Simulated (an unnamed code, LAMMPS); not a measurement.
# Settings and their price: Zn44Se15S29 with crystalline order left by the classical run (88 atoms)

Density of this cell: 4.52 g/cm³. The cell holds 88 atoms: 44 Zn, 15 Se and 29 S. Its edges and angles: a = 12.241 Å, b = 12.241 Å, c = 12.241 Å, α = 90.0°, β = 90.0°, γ = 90.0°. 88 atoms (44 Zn, 15 Se, 29 S) placed at random at 4.52 g/cm³, melted at 2500 K for 10 ps at fixed volume with the Stillinger-Weber II-VI potential (Zhou et al., Phys. Rev. B 88, 085309 (2013)). Quenched from 2500 K to 300 K at 3 K/ps and fixed volume, held 5 ps.

Geometry: as built.

Reference run: Kohn-Sham DFT, PBE, PAW (set soft_2, large core), plane waves (unnamed code), cutoff 420 eV, Γ point, fermi-dirac smearing of 0.05 eV.

- r.m.s. force component: 0.3223 eV/Å
- pressure: 1.543 GPa
- gap (highest filled to lowest empty level): 0.3372 eV
- SCF cycles: 14
- time: 17 s on 4 threads of AMD EPYC 9B45 (Zen 5), shared host

**Question.** The same geometry is run again with each of these changes. How far do the results move, and how long does each run take?
- accuracy high
- k-mesh 2×2×2
- support functions medium
- cutoff 500 eV
- support functions low
- functional r2SCAN (small core, 500 eV)

Differences are against the plane-wave reference (Kohn-Sham DFT, PBE, PAW (set soft_2, large core), plane waves), whose r.m.s. force component is 0.322 eV/Å. Energies are set beside the reference only for runs with its functional, potentials and electron count. The program adds a Pulay correction for the finite basis to its stress, so pressure follows the cutoff otherwise than in a code without one. Times are for 4 threads of AMD EPYC 9B45 (Zen 5), shared host. The reference's time includes ELF and grids, which some other runs skip.

```tsv
run	Δ force, r.m.s. (meV/Å)	share of r.m.s. force (%)	Δ energy (meV/atom)	Δ pressure (GPa)	Δ gap (eV)	cycles	time	host memory (GiB)
reference	-	-	-	-	-	14	17 s	2.8
accuracy high	0.005	0.0014	0	1.0e-4	0	19	20 s	2.8
k-mesh 2×2×2	52.7	16.3	-3.87	0.0082	-	15	2.5 min	7.1
support functions medium	0.647	0.201	-1.86	0.0069	0.0014	16	78 s	3.0
cutoff 500 eV	0.254	0.0787	-1.39	-0.008	2.0e-4	15	20 s	3.3
support functions low	0.721	0.224	-1.86	0.0104	0.0017	13	63 s	3.0
functional r2SCAN (small core, 500 eV)	56.8	17.6	-	-2.19	0.134	12	36 s	5.5
```

Among numerical settings the force difference runs from 0.005 meV/Å (accuracy high) to 53 meV/Å (k-mesh 2×2×2). The tighter setting k-mesh 2×2×2 moves forces by 16 %, so the reference isn't converged in that respect. At 88 atoms the fastest of the runs at a preset level, support functions low, takes roughly 3.6 times the time of plane waves (whose run also made extra analyses, so the like-for-like ratio is larger), in 13 SCF cycles against 14. Differences between support functions and plane waves include what basis error the plane-wave run still has. 

[Logs are printed without paths, hosts, clocks, repeated set-up lines and the standing remarks that a program may print on its own settings, such as how far it seeks lower states.]

[Hosts, paths, dates, database ids (printed as entryN), source tags and the programs' standing remarks are cut or masked in the printed files.]
